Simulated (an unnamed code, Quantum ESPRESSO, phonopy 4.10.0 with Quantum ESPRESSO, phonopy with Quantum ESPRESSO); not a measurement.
# ErSi2 (P6/mmm): converging finite-displacement phonons

Aim: how the phonons of ErSi2 (P6/mmm) from displaced cells move with one setting.

Calculated with Quantum ESPRESSO 7.5; DFT PBEsol, scalar-relativistic, plane waves, PseudoDojo norm-conserving, 4f in core pseudopotentials (first level).

This is a report of a sequence of runs, with most program output left out.

### 1. The structure

It takes space group P6/mmm (No. 191, hexagonal). Conventional cell: a = 4.070 Å, b = 4.070 Å, c = 3.862 Å, α = 90.00°, β = 90.00°, γ = 120.00°. Nearest to Er lie 12 Si at 3.04 Å. Nearest to Si lie 3 Si at 2.35 Å and 6 Er at 3.04 Å. Farther neighbours are not listed.

### 2. A probe with smearing

A cheap run with smearing and empty bands tells whether the crystal has a gap, which sets the smearing width and the k meshes later on.

This step: DFT PBEsol, scalar-relativistic, plane waves, norm-conserving pseudopotentials, 4f in core (unnamed code).

Input file input.yaml:

```yaml
crystal:
  lattice:
    - [4.07007061, 0.0, 0.0]
    - [-2.0350353, 3.52478454, 0.0]
    - [0.0, 0.0, 3.8615268]
  atoms:
    - { symbol: Er, position: [0.0, 0.0, 0.0] }
    - { symbol: Si, position: [0.66666667, 0.33333333, 0.5] }
    - { symbol: Si, position: [0.33333333, 0.66666667, 0.5] }
kpoints:
  mp_grid: { grid: [6, 6, 6] }
hamiltonian:
  xc: pbesol
  pseudopotentials:
    kind: nc
    paw: { Er: "pseudopotentials/pbe/nc/lanthanide_3plus/Er.nc.paw" }
scf:
  occupations: { method: gaussian, width: 0.1 }
output:
  forces: true
  stress: true
  eigenvalues: true
```

Command:

```console
$ dft run input.yaml --threads 2 --pin off --max-ram 5120MiB --backend cpu --events-out ev --progress --plain --runs-dir out
```

Wall time 1.5 s (2 threads of Arm Neoverse V1, shared host); peak memory 0.33 GiB.

Worked out from the results:

- pressure: -2.234 GPa
- volume per atom: 18.47 Å³
- gap on the k-mesh: 0 eV

No gap opens on this mesh, so smearing is kept; the start stands at -2.2 GPa.

### 3. The level's own cell, Quantum ESPRESSO PBEsol

A level has its own equilibrium cell, which is sought here. Plane waves with 4f in core potentials: the basis doesn't move with the atoms and converges with the cutoff.

This step: DFT PBEsol, scalar-relativistic, plane waves, PseudoDojo norm-conserving, 4f in core pseudopotentials (Quantum ESPRESSO 7.5).

Input file relax.py:

```python
import os
import numpy as np
from ase.io import read, write
from ase.calculators.espresso import Espresso, EspressoProfile
from ase.constraints import FixSymmetry
from ase.optimize import BFGS
from ase.filters import FrechetCellFilter

def calculator(label):
    return Espresso(profile=EspressoProfile(command='mpirun -n 2 pw.x -nk 2', pseudo_dir=os.path.abspath('pseudo')), directory=label,
                    pseudopotentials={'Er': 'Er.upf', 'Si': 'Si.upf'}, kpts=(12, 12, 12),
                    input_data=dict(ecutwfc=58.0, ecutrho=232.0, occupations='smearing', smearing='fd', degauss=0.00735, conv_thr=1e-10,
                                    mixing_beta=0.7, electron_maxstep=200, tprnfor=True, tstress=True, input_dft='pbesol'))

atoms = read('POSCAR')
atoms.set_constraint(FixSymmetry(atoms, symprec=1e-3))
atoms.calc = calculator('relax')
opt = BFGS(FrechetCellFilter(atoms), trajectory='relax.traj')
if not opt.run(fmax=0.002, steps=80):
    raise RuntimeError('relaxation not converged')
print('cell', atoms.cell.cellpar().round(4), 'volume per atom', round(atoms.get_volume() / len(atoms), 4))
```

Input file POSCAR:

```
Er Si
 1.0000000000000000
     4.0700706100000001    0.0000000000000000    0.0000000000000000
    -2.0350353000000001    3.5247845400000002    0.0000000000000000
     0.0000000000000000    0.0000000000000000    3.8615268000000000
 Er  Si 
   1   2
Direct
  0.0000000000000000  0.0000000000000000  0.0000000000000000
  0.6666666700000000  0.3333333299999999  0.5000000000000000
  0.3333333299999999  0.6666666699999999  0.5000000000000000
```

Command:

```console
$ python relax.py
```

The run was cut off at its time limit.

No relaxed cell came of it, so the runs below take the starting cell.

### 4. Forces on displaced atoms, cutoff 18 Ry

At the zone centre all cells move alike, so single atoms of the unit cell are moved, by 0.02 Å along the few directions that symmetry leaves unlike. No relaxation ended before, so this is the starting cell.

Input file forces.py:

```python
import os
import numpy as np
from ase.io import read, write
from ase.calculators.espresso import Espresso, EspressoProfile
from glob import glob

def calculator(label):
    return Espresso(profile=EspressoProfile(command='mpirun -n 2 pw.x -nk 2', pseudo_dir=os.path.abspath('pseudo')), directory=label,
                    pseudopotentials={'Er': 'Er.upf', 'Si': 'Si.upf'}, kpts=(12, 12, 12),
                    input_data=dict(ecutwfc=18.0, ecutrho=72.0, occupations='smearing', smearing='fd', degauss=0.00735, conv_thr=1e-10,
                                    mixing_beta=0.7, electron_maxstep=200, tprnfor=True, tstress=False, input_dft='pbesol'))

forces = []
for name in sorted(glob('POSCAR-*')):
    atoms = read(name, format='vasp')
    atoms.calc = calculator(name.replace('POSCAR', 'disp'))
    forces.append(atoms.get_forces())
    print(name, 'energy', round(atoms.get_potential_energy(), 6), 'eV  largest force', round(float(abs(forces[-1]).max()), 5), 'eV/A', flush=True)
np.save('forces.npy', np.array(forces))
```

POSCAR is that of step 3.

Input file displace.py:

```python
import phonopy
from phonopy.interface.calculator import read_crystal_structure, write_supercells_with_displacements

cell, info = read_crystal_structure('POSCAR', interface_mode='vasp')
ph = phonopy.Phonopy(cell, supercell_matrix=[1, 1, 1], primitive_matrix='P')
ph.generate_displacements(distance=0.02)
write_supercells_with_displacements('vasp', ph.supercell, ph.supercells_with_displacements)
ph.save('phonopy_disp.yaml')
print(len(ph.supercells_with_displacements), 'displaced supercells of', len(ph.supercell), 'atoms')
```

Command:

```console
$ python displace.py
$ python forces.py
```

The largest force components lie between 0.12 and 0.14 eV/Å.

### 5. From forces to phonons, cutoff 18 Ry

Forces over shifts give the constants, symmetry fills in the rest, and the drift of the forces is removed so that the acoustic modes vanish at Γ.

Input file phonons.py:

```python
import numpy as np
import phonopy

ph = phonopy.load('phonopy_disp.yaml', produce_fc=False, is_nac=False)
f = np.load('forces.npy')
ph.forces = f - f.mean(axis=1, keepdims=True)
ph.produce_force_constants()
ph.symmetrize_force_constants()
ph.run_qpoints([[0, 0, 0]])
print('THz', np.round(ph.qpoints.frequencies[0], 3))
ph.set_irreps([0, 0, 0], degeneracy_tolerance=0.05)
ph.show_irreps()
```

Command:

```console
$ python phonons.py
```

Worked out from the results:

```
highest optical zone-centre mode (no LO-TO term) : 417.4 cm⁻¹
lowest optical zone-centre mode                  : 122.0 cm⁻¹
```

No LO-TO term; unit eigenvectors of the mass-weighted matrix. The modes at Γ (shares of kinetic energy by element, %):

| mode | frequency (cm⁻¹) | Er % | Si % |
| --- | --- | --- | --- |
| 1 | 0.0 | 75 | 25 |
| 2 | 0.0 | 75 | 25 |
| 3 | 0.0 | 75 | 25 |
| 4 | 122.0 | 0 | 100 |
| 5 | 155.0 | 25 | 75 |
| 6 | 155.0 | 25 | 75 |
| 7 | 232.6 | 25 | 75 |
| 8 | 417.4 | 0 | 100 |
| 9 | 417.4 | 0 | 100 |

Displacements in mode 4 (122.0 cm⁻¹), the largest set to 1:
```
Er1  0.00  0.00  0.00
Si2  0.00  0.00  1.00
Si3  0.00  0.00 -1.00
```

Displacements in mode 8 (417.4 cm⁻¹), the largest set to 1:
```
Er1  0.00  0.00  0.00
Si2 -1.00 -0.07  0.00
Si3  1.00  0.07  0.00
```

The lowest optical mode at Γ lies at 122 cm⁻¹.

### 6. Forces on displaced atoms, cutoff 26 Ry

The cutoff sets the plane-wave basis or, with atomic orbitals, the real-space grid on which the energy ripples as atoms move; second derivatives magnify both errors, so it is scanned. No relaxation ended before, so this is the starting cell.

forces.py, as its differences from that of step 4:

```diff
@@ -9,3 +9,3 @@
                     pseudopotentials={'Er': 'Er.upf', 'Si': 'Si.upf'}, kpts=(12, 12, 12),
-                    input_data=dict(ecutwfc=18.0, ecutrho=72.0, occupations='smearing', smearing='fd', degauss=0.00735, conv_thr=1e-10,
+                    input_data=dict(ecutwfc=26.0, ecutrho=104.0, occupations='smearing', smearing='fd', degauss=0.00735, conv_thr=1e-10,
                                     mixing_beta=0.7, electron_maxstep=200, tprnfor=True, tstress=False, input_dft='pbesol'))
```

POSCAR is that of step 4.

displace.py is that of step 4.

Command:

```console
$ python displace.py
$ python forces.py
```

The largest force components lie between 0.12 and 0.14 eV/Å.

### 7. Force constants by phonopy, cutoff 26 Ry

phonons.py is that of step 5.

Command:

```console
$ python phonons.py
```

The highest optical mode goes from 417.4 cm⁻¹ in the first run to 418.1 cm⁻¹ in the same cell.

### 8. Side by side: Quantum ESPRESSO PBEsol PseudoDojo 18 and Quantum ESPRESSO PBEsol PseudoDojo 26

Modes are matched by rank at each shared wavevector, so modes of unlike symmetry can be paired where their order differs.

Worked out from the results:

* root-mean-square difference: 1.48 cm⁻¹
* largest difference: 2.51 cm⁻¹

Mode numbers are those of the first run; the acoustic modes at Γ are left out. Frequencies side by side, by row:

```csv
q (reciprocal lattice),mode,Quantum ESPRESSO PBEsol PseudoDojo 18 (cm⁻¹),Quantum ESPRESSO PBEsol PseudoDojo 26 (cm⁻¹)
0 0 0,4,122,124.6
0 0 0,5,155,156.8
0 0 0,6,155,156.8
0 0 0,7,232.6,232.5
0 0 0,8,417.4,418.1
0 0 0,9,417.4,418.1
```

The largest difference on the solved modes is 2.5 cm⁻¹, 0.60 % of the first level's highest frequency.

### 9. Displaced cells, cutoff 35 Ry

No relaxation ended before, so this is the starting cell.

forces.py, as its differences from that of step 6:

```diff
@@ -9,3 +9,3 @@
                     pseudopotentials={'Er': 'Er.upf', 'Si': 'Si.upf'}, kpts=(12, 12, 12),
-                    input_data=dict(ecutwfc=26.0, ecutrho=104.0, occupations='smearing', smearing='fd', degauss=0.00735, conv_thr=1e-10,
+                    input_data=dict(ecutwfc=35.0, ecutrho=140.0, occupations='smearing', smearing='fd', degauss=0.00735, conv_thr=1e-10,
                                     mixing_beta=0.7, electron_maxstep=200, tprnfor=True, tstress=False, input_dft='pbesol'))
```

POSCAR is that of step 6.

displace.py is that of step 6.

Command:

```console
$ python displace.py
$ python forces.py
```

The largest force components lie between 0.11 and 0.14 eV/Å.

### 10. From forces to phonons, cutoff 35 Ry

phonons.py is that of step 7.

Command:

```console
$ python phonons.py
```

The highest optical mode goes from 417.4 cm⁻¹ in the first run to 417.7 cm⁻¹ in the same cell.

### 11. The two compared: Quantum ESPRESSO PBEsol PseudoDojo 18 and Quantum ESPRESSO PBEsol PseudoDojo 35

Modes are paired by rank here, not by symmetry.

Worked out from the results:

```yaml
root_mean_square_difference: 1.1 cm⁻¹
largest_difference: 2.06 cm⁻¹
```

Mode numbers are those of the first run; the acoustic modes at Γ are left out. Frequencies side by side, by row:

```csv
q (reciprocal lattice),mode,Quantum ESPRESSO PBEsol PseudoDojo 18 (cm⁻¹),Quantum ESPRESSO PBEsol PseudoDojo 35 (cm⁻¹)
0 0 0,4,122,124.1
0 0 0,5,155,155.8
0 0 0,6,155,155.8
0 0 0,7,232.6,231.3
0 0 0,8,417.4,417.7
0 0 0,9,417.4,417.7
```

The largest difference on the solved modes is 2.1 cm⁻¹, 0.49 % of the first level's highest frequency.

### 12. Forces on displaced atoms, cutoff 44 Ry

forces.py, as its differences from that of step 9:

```diff
@@ -9,3 +9,3 @@
                     pseudopotentials={'Er': 'Er.upf', 'Si': 'Si.upf'}, kpts=(12, 12, 12),
-                    input_data=dict(ecutwfc=35.0, ecutrho=140.0, occupations='smearing', smearing='fd', degauss=0.00735, conv_thr=1e-10,
+                    input_data=dict(ecutwfc=44.0, ecutrho=176.0, occupations='smearing', smearing='fd', degauss=0.00735, conv_thr=1e-10,
                                     mixing_beta=0.7, electron_maxstep=200, tprnfor=True, tstress=False, input_dft='pbesol'))
```

POSCAR is that of step 9.

displace.py is that of step 9.

Command:

```console
$ python displace.py
$ python forces.py
```

The largest force components lie between 0.11 and 0.14 eV/Å.

### 13. Force constants by phonopy, cutoff 44 Ry

phonons.py is that of step 10.

Command:

```console
$ python phonons.py
```

The highest optical mode goes from 417.4 cm⁻¹ in the first run to 417.6 cm⁻¹ in the same cell.

### 14. The two compared: Quantum ESPRESSO PBEsol PseudoDojo 18 and Quantum ESPRESSO PBEsol PseudoDojo 44

Worked out from the results:

* root-mean-square difference: 1.35 cm⁻¹
* largest difference: 2.66 cm⁻¹

Mode numbers are those of the first run; the acoustic modes at Γ are left out. Frequencies side by side, by row:

```
q (reciprocal lattice)  mode  Quantum ESPRESSO PBEsol PseudoDojo 18 (cm⁻¹)  Quantum ESPRESSO PBEsol PseudoDojo 44 (cm⁻¹)
                 0 0 0     4                                           122                                         124.7
                 0 0 0     5                                           155                                         156.3
                 0 0 0     6                                           155                                         156.3
                 0 0 0     7                                         232.6                                         231.7
                 0 0 0     8                                         417.4                                         417.6
                 0 0 0     9                                         417.4                                         417.6
```

The largest difference on the solved modes is 2.7 cm⁻¹, 0.64 % of the first level's highest frequency.

### 15. All levels side by side

Results are set side by side.

Optical modes at the zone centre, no LO-TO term. Levels:

```
                                level  volume (Å³/atom)  highest (cm⁻¹)  median (cm⁻¹)  lowest optical (cm⁻¹)  imaginary modes
Quantum ESPRESSO PBEsol PseudoDojo 18             18.47           417.4          193.8                    122                0
Quantum ESPRESSO PBEsol PseudoDojo 26             18.47           418.1          194.6                  124.6                0
Quantum ESPRESSO PBEsol PseudoDojo 35             18.47           417.7          193.6                  124.1                0
Quantum ESPRESSO PBEsol PseudoDojo 44             18.47           417.6            194                  124.7                0
```

The highest mode spans 417.4 to 418.1 cm⁻¹ over the rows.

### 16. What came out

- highest and lowest optical mode, Quantum ESPRESSO PBEsol PseudoDojo 18: 417 and 122 cm⁻¹
- highest and lowest optical mode, Quantum ESPRESSO PBEsol PseudoDojo 26: 418 and 125 cm⁻¹
- highest and lowest optical mode, Quantum ESPRESSO PBEsol PseudoDojo 35: 418 and 124 cm⁻¹
- highest and lowest optical mode, Quantum ESPRESSO PBEsol PseudoDojo 44: 418 and 125 cm⁻¹
- highest optical zone-centre mode (no LO-TO term) (first level): 417.4 cm⁻¹

Of the settings tried, Quantum ESPRESSO PBEsol PseudoDojo 26, Quantum ESPRESSO PBEsol PseudoDojo 35 and Quantum ESPRESSO PBEsol PseudoDojo 44 hold all modes within 4 cm⁻¹ of the first run, whose highest mode lies at 417 cm⁻¹. With Quantum ESPRESSO PBEsol the optical modes of ErSi2 at the zone centre run from 122 to 417 cm⁻¹, so it is stable at Γ. No row of the table has an imaginary mode at the zone centre; other wavevectors were not solved. Against the first run, Quantum ESPRESSO PBEsol PseudoDojo 35 comes nearest (2.1 cm⁻¹ at most) and Quantum ESPRESSO PBEsol PseudoDojo 44 is farthest (2.7 cm⁻¹). The first run is the reference of this series, not a converged limit; all members share the starting cell, since no relaxation ended. These are harmonic frequencies in the cell as listed, which was not relaxed: anharmonic shifts and linewidths are left out, and soft modes can hang on that cell. Spin-orbit coupling is left out, which can matter for the heavy elements here. In a metal the frequencies hang on the k mesh and the smearing, most of all near Kohn anomalies. The 4f electrons are frozen in the core as for a trivalent ion, in files made for PBE, so their moments and any magnetic order are left out. The structure comes from a database and need not be the phase that is stable at ambient conditions.

[Host names and launcher messages were left out of these logs when they were recorded.]

[Logs are printed without paths, hosts, clocks, repeated set-up lines and the standing remarks that a program may print on its own settings, such as how far it seeks lower states.]

[Hosts, paths, dates, database ids (printed as entryN), source tags and the programs' standing remarks are cut or masked in the printed files.]
